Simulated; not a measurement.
# V_Br (site 2) (−1) in a 72-atom cell of BaBr2 (Pnma), part 2 of 2

Aim: the structure, spin and electronic states of V_Br (site 2) in BaBr2 (Pnma) with charge −1. The model is a cell of 72 host atoms with 1 Br taken out.

Plane-wave PAW DFT, PBEsol; relaxation and single points of a defect supercell at fixed charge in a uniform background.

So far: Set-up; Relaxing the atoms, PBEsol.

### 3. Levels and charges at this geometry

Level of this step: plane-wave PAW DFT, PBEsol; single point of a charged defect supercell on the structure relaxed with PBEsol; PAW set soft_1.

Defect states can disperse in a cell of this size, so the energy is taken again at a 2×2×2 shifted mesh, on the relaxed structure. This run also reports how far each state near the gap is spread.

The sampling is now a 2×2×2 shifted mesh.

Contents of qm1.point/input.yaml:

```yaml
crystal:
  checkpoint: "../qm1.relax.run"
  host: checkpoint
total_charge: -1
basis:
  ecutwfc: 420
  xc_grid: 2
hamiltonian:
  xc: pbesol
  pseudopotentials: { kind: paw, paw: { folder: soft_1 }, xc_functional: pbe }
kpoints:
  mp_grid: { grid: [2, 2, 2], shift: [0.5, 0.5, 0.5] }
scf:
  occupations: { method: fermi_dirac, width: 0.01 }
  max_iter: 100
output:
  forces: true
  eigenvalues: true
  charged_corrections:
    epsilon: [3.83, 3.85, 3.88]
    static_epsilon: [11.3, 10.17, 11.19]
    defect_position: [0.513939, 0.416667, 0.169178]
  eigenstates: { localisation: true }
  populations: true
  band_densities: [{ bands: [v1, v1] }, { bands: [c1, c1] }]
  write_density: true
  write_potential: true
  volumetric_format: npy
checkpoint:
  read: "../qm1.relax.run"
  write: "../qm1.point.run"
  compress: false
  write_wavefunctions: false
  write_every: 100000
```

Run with:

```
$ dft run input.yaml --threads 8 --pin off --max-ram 15073MiB --backend cpu --events-out ev --progress --plain --runs-dir out
```

Numbers of over 12 decimals in the logs are rounded to 6 here.

What it wrote:

```text
[...]
crystal.checkpoint: the structure is that of <dir>, a `relax` run, at its step 5: its result, under pbesol at a charge of -1 e; 71 atoms read, 0 with a starting moment; crystal.structure_sha256 for this input is
[...]
Crystal: 71 atoms, lattice volume = 2357.899 Å³
Basis set: ecut = 420 eV, 46151 PW (Γ), exchange–correlation on 240×200×144 points (8 copies of the dense FFT grid, shifted against one another)
Bands: 356, of which v1, the nominal top of the filled ones, is band 285 counted from 1 (284 counted from 0)
Symmetry: 1 space group operations
[...]
k-points: 4 of 8 (time reversal used)
[...]
Stability of the state it starts from, as read at its close in the unpolarized treatment: not read negative (Ritz values of 1 − χ₀K, real part plus size of imaginary part, from 1.1 to 2.4, by its mixing steps under no symmetry)
[...]
iter 1 solved again at ethr=8.12e-7 eV; its pass at ethr=3.10e-3 eV (dr2=4.63e-3 eV) is discarded
[...]
SCF iter   5: F=-269470.700887 eV  HF=-269470.700887 eV  |F-HF|=6.11e-9  |Δ(HF+E_count)|=   5.75e-8  Δρ=5.16e-7  dr2=2.12e-8  ethr=1.75e-11  ⟨swp⟩=14.5  Hψ=10113  notcnv=0
SCF 1 converged in 5 iterations: F = -269470.700887 eV  dr2 = 2.12e-8
[...]
SCF converged after 5 iterations
Free energy (F): -269470.700887 eV
[...]
Internal energy: -269470.700887 eV  (E = F + TS)
E sigma→0 (E₀):  -269470.700887 eV
Fermi energy:    8.502931 eV
[...]
--- Forces (eV/Å), atoms counted from 1 ---
  atom   1  Ba    -0.00997748    -0.00083747    -0.00330841
  atom   2  Ba     0.01494740     0.01196177     0.00315059
  [... 8 atoms left out ...]
  atom  11  Br    -0.01283909     0.00085616     0.00576454
  [... 2 atoms left out ...]
  atom  14  Ba     0.01153498    -0.00139644     0.01332458
  [... 7 atoms left out ...]
  atom  22  Br    -0.00713728    -0.00508226     0.00291724
  atom  23  Br    -0.00217066    -0.00189049     0.00413444
  [... 16 atoms left out ...]
  atom  40  Ba     0.00953932     0.00641432     0.00228503
  [... 4 atoms left out ...]
  atom  45  Br    -0.00143299    -0.00278089    -0.00205931
  [... 3 atoms left out ...]
  atom  49  Ba     0.00574283     0.00154334    -0.00801474
  [... 2 atoms left out ...]
  atom  52  Ba     0.00081687    -0.00543581     0.00101870
  [... 3 atoms left out ...]
  atom  56  Br     0.00265424     0.00600680     0.00965857
  [... 15 atoms left out ...]
  max |Σ_I F_I| component: 8.60e-5 eV/Å
[...]
F Makov-Payne    = n/a  (the rows are of the electrons' constant alone; dft place-levels tells what screens the charge)
[...]
--- Band table (eV) ---
[...]
[... further k-points left out ...]
--- Löwdin populations: 71 sites ---
  site symbol       q [e]
     0     Ba      8.3882
     1     Ba      8.5042
  [... 8 atoms left out ...]
    10     Br      7.6784
  [... 2 atoms left out ...]
    13     Ba      8.5050
  [... 7 atoms left out ...]
    21     Br      7.6832
    22     Br      7.6785
  [... 16 atoms left out ...]
    39     Ba      8.4408
  [... 4 atoms left out ...]
    44     Br      7.6794
  [... 3 atoms left out ...]
    48     Ba      8.5477
  [... 2 atoms left out ...]
    51     Ba      8.4402
  [... 3 atoms left out ...]
    55     Br      7.6795
  [... 15 atoms left out ...]
  spilling = 0.012413 (of n_electrons = 570.000000)
--- Band densities, each state counted as filled ---
  window                                       electrons  max residual (eV)  cut levels
  bands: [v1, v1]                               2.000000             3.3e-9           0
  bands: [c1, c1]                               2.000000             1.8e-4           0
```

The job ended after 3.2 min (8 threads of Arm Neoverse V1, shared host; peak memory 10 GiB).

Reading the cycles: dr2 is the Hartree energy of the density residual (eV), the measure of convergence; HF is the Harris–Foulkes estimate of the energy, which meets the free energy F at convergence.

Under PBEsol at a 2×2×2 shifted mesh the largest force component on this structure is 0.02 eV/Å.

From eigenstates.tsv, first k-point; energies on the run's zero. The participation number counts the atoms that a state is spread over, of 71; bands count from 0.

```csv
spin,band,energy (eV),occupation,participation,largest share on,share
both,279,4.162,2.00,36.4,Br44,0.07
both,280,4.177,2.00,35.7,Br59,0.06
both,281,4.191,2.00,40.2,Br41,0.05
both,282,4.220,2.00,40.5,Br59,0.05
both,283,4.247,2.00,32.8,Br71,0.05
both,284,8.316,2.00,10.3,Ba49,0.17
both,285,8.692,0.00,59.0,Ba28,0.03
both,286,8.947,0.00,57.0,Ba63,0.03
both,287,9.057,0.00,56.0,Ba1,0.04
both,288,9.071,0.00,51.7,Ba50,0.04
both,289,9.092,0.00,49.3,Ba60,0.04
```

Under PBEsol at the first k-point of a 2×2×2 shifted mesh, the highest filled state is spread over 10 of 71 atoms, and the lowest empty one, 0.38 eV above it, is spread over 59 of 71 atoms.

Valence electrons by atom (Löwdin), nearest atoms first, with the excess over far atoms of the same element, which can also hold differences between inequivalent host sites (the log counts sites from 0):

```csv
atom,distance from the centre (Å),electrons,excess
Ba49,3.03,8.548,0.159
Ba2,3.25,8.504,0.115
Ba14,3.25,8.505,0.116
Ba40,3.64,8.441,0.052
Ba52,3.65,8.440,0.051
Br45,3.79,7.679,-0.002
Br56,3.79,7.679,-0.002
Br11,3.83,7.678,-0.003
```

Smooth density of the highest filled band in the ac plane at fractional y = 0.417, through the centre, with atoms of Ba and Br within 0.45 Å of it.

Ten steps, logarithmic in the rise over the least value, from '0' (0.00 × 1e-2 Å⁻³) to '9' (4.29 × 1e-2 Å⁻³), each cell a mean:
```
01110121011111442356788886566410023102211000
12221121023442054135666645665311013201110000
12221111234554044113444246566764202320000000
11210110344554212001221145479976410110000000
01100111334444200000110122479876421000000000
00000001233443210000001223467765432100000000
00000000123333310100001234455554332100000000
00000000112233310100000244444433322110000000
00000000011222211100000134432222211110000100
00000000001111011112211111220011111100001100
00000000000000010123222333320000000000001000
00000000000000001233322222210000000011100000
00000001110000001233333322111000000122110000
00000111221000002334455555443100001222210000
00001112222011012345566677665310212333210000
00001112222012013456677788776411311443210000
00001111110022024567788888876521320232110000
00000111100121135678888999887530121011100000
00000000000000246788999999887531000001100001
01110000000001356789999999887531000000000012
11210000000001356889999999876531000000110012
11100000000000246789999999876421000001110001
00000000000000025788999999864210000001111000
00000000000001212578899998733210011002211000
```
Columns run along a (16.3 Å), rows up along c (9.8 Å). Atoms in or near the plane, at fractional coordinates: Ba at (0.13, 0.88), Ba at (0.38, 0.61), Br at (0.01, 0.17), Br at (0.26, 0.33), Br at (0.32, 0.92), Br at (0.07, 0.57), Ba at (0.61, 0.91), Ba at (0.87, 0.62), Br at (0.77, 0.33), Br at (0.82, 0.93), Br at (0.57, 0.58).

Smooth density of the lowest empty band in the ac plane at fractional y = 0.417, through the centre, with atoms of Ba and Br within 0.45 Å of it.

Ten steps, logarithmic in the rise over the least value, from '0' (0.02 × 1e-3 Å⁻³) to '9' (5.23 × 1e-3 Å⁻³), each cell a mean:
```
55555689976335311332222234468987414664134555
67765678986234211334455676667886532213224556
78987777876334321345667898665566555542234567
89998767876544433456778999654345566654345677
89998667776655545567788898424335667765556778
88988767776666666677788876302235677776567788
88877656667777776778777765201245678886568888
77765445667778866678776653111245778986568988
66552134566778866667765431122346788986767987
44432124556677756656653441223456678876667876
15543234555566655666531453224555667765578875
14652355544445566776520343145555555554677764
11125676542224567776421111456665443334566654
22467887641123566665432223566665431013455543
34578888633445666654333334566665443312444433
24678887624336666554333444455554422323444332
24678887523236766544344444444432211234554321
03577776412235666554445554433210012456665410
12566665421235666654445555432110023567776521
12456665432245677654445555431001124577887632
22455565543345677654445665420112234578887642
22345666654334566654345565411333323467887653
22245677765322355543234565414665320135677653
33445788875311124432002455447876413542455554
```
Columns run along a (16.3 Å), rows up along c (9.8 Å). Atoms in or near the plane, at fractional coordinates: Ba at (0.13, 0.88), Ba at (0.38, 0.61), Br at (0.01, 0.17), Br at (0.26, 0.33), Br at (0.32, 0.92), Br at (0.07, 0.57), Ba at (0.61, 0.91), Ba at (0.87, 0.62), Br at (0.77, 0.33), Br at (0.82, 0.93), Br at (0.57, 0.58).

Electrostatic potential energy in the ac plane at fractional y = 0.417, through the centre, with atoms of Ba and Br within 0.45 Å of it. With pseudopotentials it is smooth inside the atoms' cores, unlike the true potential.

Ten even steps from '0' (-59 eV) to '9' (12 eV), each cell a mean:
```
99876456899962126999999975223689984002799999
99852013789850004899999862001589973001699999
99741002689861016899999862001589985113799999
99852003689986568999999875223689998768999999
99875346899999889999999987667899999999999999
99988778899999988899999999888999999998888999
99999999999999876778999999999999999876567899
99888999999998642357899977799999999852125789
97435899999998510026899731379999998730003789
84001699999998410026898500048999998741003789
84001599999998631247898510158999999864236899
97324799999999876678999854589999999987778899
99888999999999988899999998999999999999899999
99999999998778999999999999999999877899999999
99999999984225899999999999999998522589999999
99999999961003899999999999999997200279999999
99999999972003899999999999999997300379999999
77899999986447999999999999999998644699999998
12589999999889999999999999999999988999999984
00379999999999999999999999999999999999999971
00489999999999999999999999999999999999999972
45799999999999999999999999999999999999999986
88999999999999999999999999888999999999999999
99998888999987678999999987667899998557899999
```
Columns run along a (16.3 Å; values clipped at the 3rd and 97th percentile), rows up along c (9.8 Å). Atoms in or near the plane, at fractional coordinates: Ba at (0.13, 0.88), Ba at (0.38, 0.61), Br at (0.01, 0.17), Br at (0.26, 0.33), Br at (0.32, 0.92), Br at (0.07, 0.57), Ba at (0.61, 0.91), Ba at (0.87, 0.62), Br at (0.77, 0.33), Br at (0.82, 0.93), Br at (0.57, 0.58).

From the caveats of place-levels on the PBEsol run of this state at a 2×2×2 shifted mesh, each cut to its opening words:

- charge −1: a band-filling correction moves a carrier to the host's band edge, which changes its energy by -0.009 eV
- charge −1: its displacements don't fall off away from the defect: farther atoms stand 0.037 Å off the host's places

### 4. What came out

```json
{
  "charge": "−1",
  "total moment": "none, the run has no spin polarisation",
  "energy gained in the first finished relaxation of this state as set up": "0.43 eV, from the randomly displaced start",
  "largest displacement from the ideal sites": "0.31 Å",
  "atoms nearest to the centre": "Ba 3.03, Ba 3.25, Ba 3.25, Ba 3.64, Ba 3.65, Br 3.79, Br 3.79, Br 3.83, Br 3.84 Å",
  "highest filled state at the first k-point": "spread over 10 of 71 atoms",
  "lowest empty state at the first k-point": "0.38 eV above it, spread over 59 of 71 atoms"
}
```

**Reading.** At charge −1 the cell relaxes by 0.43 eV from its start (a figure that depends in part on that start) in its first finished relaxation; after the last one (PBEsol) atoms stand up to 0.31 Å from the ideal sites; at the first k-point the highest filled state is spread over 10 of 71 atoms and the lowest empty one lies 0.38 eV above it. place-levels (PBEsol) holds charge −1 at 0 μB (lowest) and 2 μB (0.19 eV over the lowest), and puts (0/−1) at 4.25 eV (with band filling) above the valence top, with a gap of 4.12 eV. The energy fell by 0.426 eV from the randomly displaced start; against the sites as typed, Ba49 ends farthest off, by 0.31 Å, once the mean shift is taken out. Against a neutral run at the same places, place-levels reads the difference in charge as narrow (1.46 Å where it is widest against the cell, wide from 1.70 Å); the carrier so read can be that of either run. Under PBEsol at a 2×2×2 shifted mesh, the place-levels run that reads this state adds a band-filling term of -0.01 eV, which it does where it finds carriers beyond a band edge of the host. Keep in mind: PBEsol makes the gap too small and tends to spread out bound carriers; spin–orbit coupling, which can matter with heavy atoms, is left out.

[Logs are printed without paths, hosts, clocks, repeated set-up lines and the standing remarks that a program may print on its own settings, such as how far it seeks lower states.]

[Hosts, paths, dates, database ids (printed as entryN), source tags and the programs' standing remarks are cut or masked in the printed files.]

[A defect's name tells the site on which it was built; relaxed atoms can leave that site.]

[For some hosts the program warned that the k-mesh of the response run may be too coarse for force constants and the static dielectric constant; such warnings are not shown here.]
